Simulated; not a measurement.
# Charge state +1 of H_i (bond centre, by O) in LaOF (P4/nmm), part 2 of 2

One charge state (+1) of a hydrogen interstitial in LaOF (P4/nmm), run in a cell of 24 host atoms with 1 H put in.

Plane-wave PAW DFT, LDA; relaxation and single points of a defect supercell at fixed charge in a uniform background.

So far: Set-up; Relaxing the atoms, LDA.

## Step 3: Single point on the relaxed structure

Level of this step: plane-wave PAW DFT, LDA; single point of a charged defect supercell on the structure relaxed with LDA.

The relaxed structure is kept and the sampling changed to a 2×2×2 shifted mesh. This run also reports how far each state near the gap is spread.

The sampling is now a 2×2×2 shifted mesh.

Contents of qp1.point/input.yaml:

```yaml
crystal:
  checkpoint: "../qp1.relax_smeared.run"
  host: checkpoint
total_charge: 1
basis:
  ecutwfc: 420
  xc_grid: 2
hamiltonian:
  xc: lda
kpoints:
  mp_grid: { grid: [2, 2, 2], shift: [0.5, 0.5, 0.5] }
scf:
  occupations: { method: fermi_dirac, width: 0.01 }
  max_iter: 60
output:
  forces: true
  eigenvalues: true
  charged_corrections:
    epsilon: [3.78, 3.78, 3.33]
    static_epsilon: [17.99, 17.99, 12.96]
    defect_position: [0.303926, 0.178926, 0.875]
  eigenstates: { localisation: true }
  populations: true
  band_densities: [{ bands: [v1, v1] }, { bands: [c1, c1] }]
  write_density: true
  write_potential: true
  volumetric_format: npy
checkpoint:
  write: "../qp1.point.run"
  compress: false
  write_wavefunctions: false
  write_every: 100000
```

Run with:

```sh
$ dft run input.yaml --threads 4 --pin off --max-ram 7536MiB --backend cpu --events-out ev --progress --plain --runs-dir out
```

Numbers of over 12 decimals in the logs are rounded to 6 here.

Output:

```text
[...]
crystal.checkpoint: the structure is that of <dir>, a `relax` run, at its step 11: its result, under lda at a charge of 1 e; 25 atoms read, 0 with a starting moment; no density is read with it (checkpoint.read); crystal.structure_sha256 for this input is
La: projections on atomic orbitals take those of the free atom [Kr 4d10] 4f0 5s2 5p6 5d1 6s2, of charge +0.00 (hamiltonian.pseudopotentials.projection_atoms); the dataset's partial waves leave at most 1.9e-5 of an orbital's norm unspanned inside its sphere
[...]
Crystal: 25 atoms, lattice volume = 365.798 Å³
Basis set: ecut = 420 eV, 7183 PW (Γ), exchange–correlation on 108×108×108 points (8 copies of the dense FFT grid, shifted against one another)
Bands: 121, of which v1, the nominal top of the filled ones, is band 96 counted from 1 (95 counted from 0)
Symmetry: 1 space group operations
[...]
k-points: 4 of 8 (time reversal used)
[...]
SCF iter   1: F=—  HF=-59478.680570 eV  |F-HF|=—  |Δ(HF+E_count)|=         —  Δρ=8.37e-3  dr2=3.18e-1  ethr=1.77e-3  ⟨swp⟩=7.2  Hψ=2057  notcnv=0
[...]
SCF iter   9: F=-59478.604165 eV  HF=-59478.604165 eV  |F-HF|=4.41e-8  |Δ(HF+E_count)|=   8.60e-8  Δρ=5.02e-6  dr2=7.29e-8  ethr=5.21e-11  ⟨swp⟩=27.5  Hψ=4747  notcnv=0
SCF 1 converged in 9 iterations: F = -59478.604165 eV  dr2 = 7.29e-8
[...]
SCF converged after 9 iterations
Free energy (F): -59478.604165 eV
[...]
Internal energy: -59478.604165 eV  (E = F + TS)
E sigma→0 (E₀):  -59478.604165 eV
Fermi energy:    10.740037 eV
[...]
--- Forces (eV/Å), atoms counted from 1 ---
  atom   1  La     0.07825980    -0.05315029     0.04694369
  atom   2  La    -0.02880271    -0.02238432     0.06090366
  [... 2 atoms left out ...]
  atom   5  La    -0.02263895    -0.02950850    -0.06056652
  [... 1 atom left out ...]
  atom   7  La    -0.05381746     0.07831426    -0.04774365
  [... 1 atom left out ...]
  atom   9  O      0.08779278     0.08759774     0.00003191
  atom  10  O     -0.00303693     0.00830584    -0.02707105
  [... 2 atoms left out ...]
  atom  13  O     -0.08696601    -0.08662912     0.00032508
  [... 1 atom left out ...]
  atom  15  O     -0.00913996     0.00546316    -0.01566392
  [... 8 atoms left out ...]
  atom  24  F     -0.00721110    -0.00143164    -0.00048594
  atom  25  H     -0.00893833    -0.00887405     0.00013642
  max |Σ_I F_I| component: 2.01e-5 eV/Å
[...]
F Makov-Payne    = n/a  (the rows are of the electrons' constant alone; dft place-levels tells what screens the charge)
[...]
--- Band table (eV) ---
[...]
[... further k-points left out ...]
--- Löwdin populations: 25 sites ---
  site symbol       q [e]
     0     La     10.0441
     1     La     10.0105
  [... 2 atoms left out ...]
     4     La     10.0105
  [... 1 atom left out ...]
     6     La     10.0442
  [... 1 atom left out ...]
     8      O      6.5206
     9      O      6.4525
  [... 2 atoms left out ...]
    12      O      6.5325
  [... 1 atom left out ...]
    14      O      6.4639
  [... 8 atoms left out ...]
    23      F      7.3931
    24      H      0.6593
  spilling = 0.002107 (of n_electrons = 192.000000)
--- Band densities, each state counted as filled ---
  window                                       electrons  max residual (eV)  cut levels
  bands: [v1, v1]                               2.000000             2.2e-9           0
  bands: [c1, c1]                               2.000000             3.4e-4           0
```

Elapsed: 5.5 s, on 4 threads of Intel Xeon 6975P-C (Granite Rapids), shared host; peak memory 1.2 GiB.

The column dr2 measures how far the density is from self-consistency, as an energy; F and HF (Harris–Foulkes) agree once it is small.

Under LDA at a 2×2×2 shifted mesh the largest force component on this structure is 0.09 eV/Å.

States next to the filling edge at the first k-point, on the run's own zero (eigenstates.tsv). The participation number counts the atoms that a state is spread over, of 25; bands count from 0.

```csv
spin,band,energy (eV),occupation,participation,largest share on,share
both,90,7.526,2.00,9.4,O12,0.19
both,91,7.577,2.00,8.0,O16,0.20
both,92,8.189,2.00,9.5,O12,0.18
both,93,8.310,2.00,9.4,O12,0.15
both,94,8.422,2.00,8.5,O14,0.16
both,95,8.466,2.00,10.0,O16,0.14
both,96,13.015,0.00,16.6,La1,0.11
both,97,13.104,0.00,17.0,La1,0.11
both,98,13.225,0.00,16.5,La1,0.11
both,99,13.300,0.00,16.4,La2,0.09
both,100,13.553,0.00,9.5,La1,0.20
```

Under LDA at the first k-point of a 2×2×2 shifted mesh, the highest filled state is spread over 10 of 25 atoms, and the lowest empty one, 4.55 eV above it, is spread over 17 of 25 atoms.

Löwdin populations of the atoms near the centre, and their excess over far atoms of the same element, which can also hold differences between inequivalent host sites (the log counts sites from 0):

```csv
atom,distance from the centre (Å),electrons,excess
H25,1.05,0.659,-
O9,1.08,6.521,0.059
La1,1.41,10.044,0.043
O13,2.10,6.532,0.071
O15,2.33,6.464,0.002
F24,2.45,7.393,0.018
La5,2.88,10.010,0.009
La2,3.04,10.010,0.009
```

Smooth density of the highest filled band in the ac plane at fractional y = 0.179, through the centre, with atoms of La and O and F and H within 0.45 Å of it.

Values in units of 1e-2 Å⁻³, 12 rows by 16 columns, each cell a mean:
```
0.0 0.0 0.2 2.4 2.7 0.3 0.0 0.1 0.1 0.0 0.0 0.1 0.0 0.0 0.0 0.0
0.1 0.1 0.1 0.3 0.2 0.1 0.1 0.1 0.0 0.0 0.0 0.0 0.0 0.0 0.1 0.1
0.2 0.1 0.1 0.0 0.0 0.1 0.3 0.4 0.1 0.0 0.0 0.1 0.3 0.6 0.7 0.8
0.2 0.3 0.2 0.0 0.1 0.2 0.3 0.2 0.0 0.0 0.0 0.2 0.5 0.5 0.6 0.3
0.5 0.5 0.2 0.0 0.0 0.0 0.0 0.0 0.0 0.0 0.1 0.2 0.4 0.5 0.2 0.1
0.3 0.2 0.0 0.1 0.1 0.0 0.0 0.0 0.0 0.1 0.5 2.2 5.0 2.4 0.4 0.1
0.1 0.0 0.0 0.2 0.2 0.0 0.0 0.1 0.1 0.5 2.4 6.9 6.7 1.6 0.2 0.2
0.1 0.0 0.0 0.1 0.1 0.2 0.4 0.6 0.3 0.7 1.8 2.0 0.9 0.3 0.4 0.4
0.1 0.0 0.0 0.1 0.4 1.0 0.8 0.7 0.2 0.3 0.3 0.2 0.4 1.2 0.5 0.2
0.0 0.0 0.0 0.1 0.5 0.7 0.4 0.2 0.2 0.3 0.2 0.1 0.4 0.4 0.1 0.0
0.0 0.0 0.0 0.0 0.1 0.1 0.1 0.3 0.6 0.5 0.2 0.0 0.0 0.0 0.0 0.0
0.0 0.0 0.0 0.4 1.3 0.5 0.1 0.3 0.4 0.2 0.0 0.0 0.0 0.0 0.0 0.0
```
Columns run along a (8.0 Å), rows up along c (8.0 Å). Atoms in or near the plane, at fractional coordinates: La at (0.87, 0.27), La at (0.39, 0.24), La at (0.86, 0.75), O at (0.24, 0.98), F at (0.26, 0.50), H at (0.14, 0.79).

Smooth density of the lowest empty band in the ac plane at fractional y = 0.179, through the centre, with atoms of La and O and F and H within 0.45 Å of it.

Ten steps, logarithmic in the rise over the least value, from '_' (0.00 Å⁻³) to '@' (0.13 Å⁻³), each cell a mean:
```
==::____....______..--====::..::==::..::====
==..__..::....____::++**==::..::::..::==**++
::....::::::....::++##**--..______..==**##++
--::::....::::--**%%##**==::::::::::**%%%%**
==::......::--==##%%%%##++======++##@@@@@@**
--..____::::--++##%%%%##**++++**%%@@@@@@##==
..____....::==++==**##**++++****##**##**==::
______....::----::==++++++++++++--==++--....
________....::__..--==========--..----..____
....________..__..--========::__::::..______
....______....__..--======::__::--::........
::......----..__..==++++--....--==--::::::::
::....::--::____::++**++::__..--====--------
--....::..______--####--__....::----==++++==
::....______....++##**--::____....--++****++
::..______..::++##%%**--..______::==**##**==
::..______::==**####++--..____..--==++++==--
..______..::==++++++--::..__....::------::::
..____....::::::::::::..____........::::....
............______............__..::::..____
::....______________....::..____::::..____..
--::..____..________::----::__..----..__::::
```
Columns run along a (8.0 Å), rows up along c (8.0 Å). Atoms in or near the plane, at fractional coordinates: La at (0.87, 0.27), La at (0.39, 0.24), La at (0.86, 0.75), O at (0.24, 0.98), F at (0.26, 0.50), H at (0.14, 0.79).

Electrostatic potential energy in the ac plane at fractional y = 0.179, through the centre, with atoms of La and O and F and H within 0.45 Å of it. With pseudopotentials it is smooth inside the atoms' cores, unlike the true potential.

Ten even steps from '0' (-35 eV) to '9' (14 eV), each cell a mean:
```
8998414998888995369988
7896126986457885688766
5885368741026899985212
5874488400026899851000
6874786200047998621311
8888985100378998501204
9999986435789997400037
9999988778999998643579
9999999899999998878899
9999998999999999889999
9999855899999997569999
7899524999888984269877
5898437987668973488633
4799889852136887885100
5899998400026999851000
7999985012037999730002
8999973011168999730026
9999973001589999753468
9999975346899999877889
9999987789999999999999
9999998999999999989999
9999866999999998569999
```
Columns run along a (8.0 Å; values clipped at the 3rd and 97th percentile), rows up along c (8.0 Å). Atoms in or near the plane, at fractional coordinates: La at (0.87, 0.27), La at (0.39, 0.24), La at (0.86, 0.75), O at (0.24, 0.98), F at (0.26, 0.50), H at (0.14, 0.79).

From the caveats of place-levels on the LDA run of this state at a 2×2×2 shifted mesh, each cut to its opening words:

- charge +1: it parts from the run at its places by a charge that spreads by about 2.1 Å along one vector (1.1 Å or more is wide), by its potential at epsilon [3.78, 3.78, [...]
- charge +1: its displacements don't fall off away from the defect: farther atoms stand 0.04 Å off the host's places

## Step 4: Outcome

```yaml
charge: +1
total_moment: none, the run has no spin polarisation
energy_gained_in_the_first_finished_relaxation_of_this_state_as_set_up: 10.07 eV, from the start as set up
largest_displacement_from_the_places_given_at_the_start: 1.03 Å
neighbours_of_h25: O 1.07, O 1.39, La 2.14, La 2.14, O 3.10, O 3.10, F 3.11, F 3.11 Å
highest_filled_state_at_the_first_k_point: spread over 10 of 25 atoms
lowest_empty_state_at_the_first_k_point: 4.55 eV above it, spread over 17 of 25 atoms
```

What this shows: At charge +1 the cell relaxes by 10.07 eV from its start (a figure that depends in part on that start) in its first finished relaxation; after the last one (LDA) atoms stand up to 1.03 Å from the places given at the start; at the first k-point the highest filled state is spread over 10 of 25 atoms and the lowest empty one lies 4.55 eV above it. place-levels (LDA) holds charge +1 at 0 μB. The energy fell by 10.068 eV from the randomly displaced start; against the sites as typed, H25 ends farthest off, by 1.03 Å, once the mean shift is taken out. H25 ends 1.05 Å from where it was put, so the defect's name tells the start alone. Against a neutral run at the same places, place-levels reads the difference in charge as wide (2.10 Å where it is widest against the cell, wide from 1.14 Å); the carrier so read can be that of either run. Keep in mind: the images are only 8.0 Å apart; LDA makes the gap too small and tends to spread out bound carriers; spin–orbit coupling, which can matter with heavy atoms, is left out.

[Logs are printed without paths, hosts, clocks, repeated set-up lines and the standing remarks that a program may print on its own settings, such as how far it seeks lower states.]

[Hosts, paths, dates, database ids (printed as entryN), source tags and the programs' standing remarks are cut or masked in the printed files.]

[A defect's name tells the site on which it was built; relaxed atoms can leave that site.]

[For some hosts the program warned that the k-mesh of the response run may be too coarse for force constants and the static dielectric constant; such warnings are not shown here.]
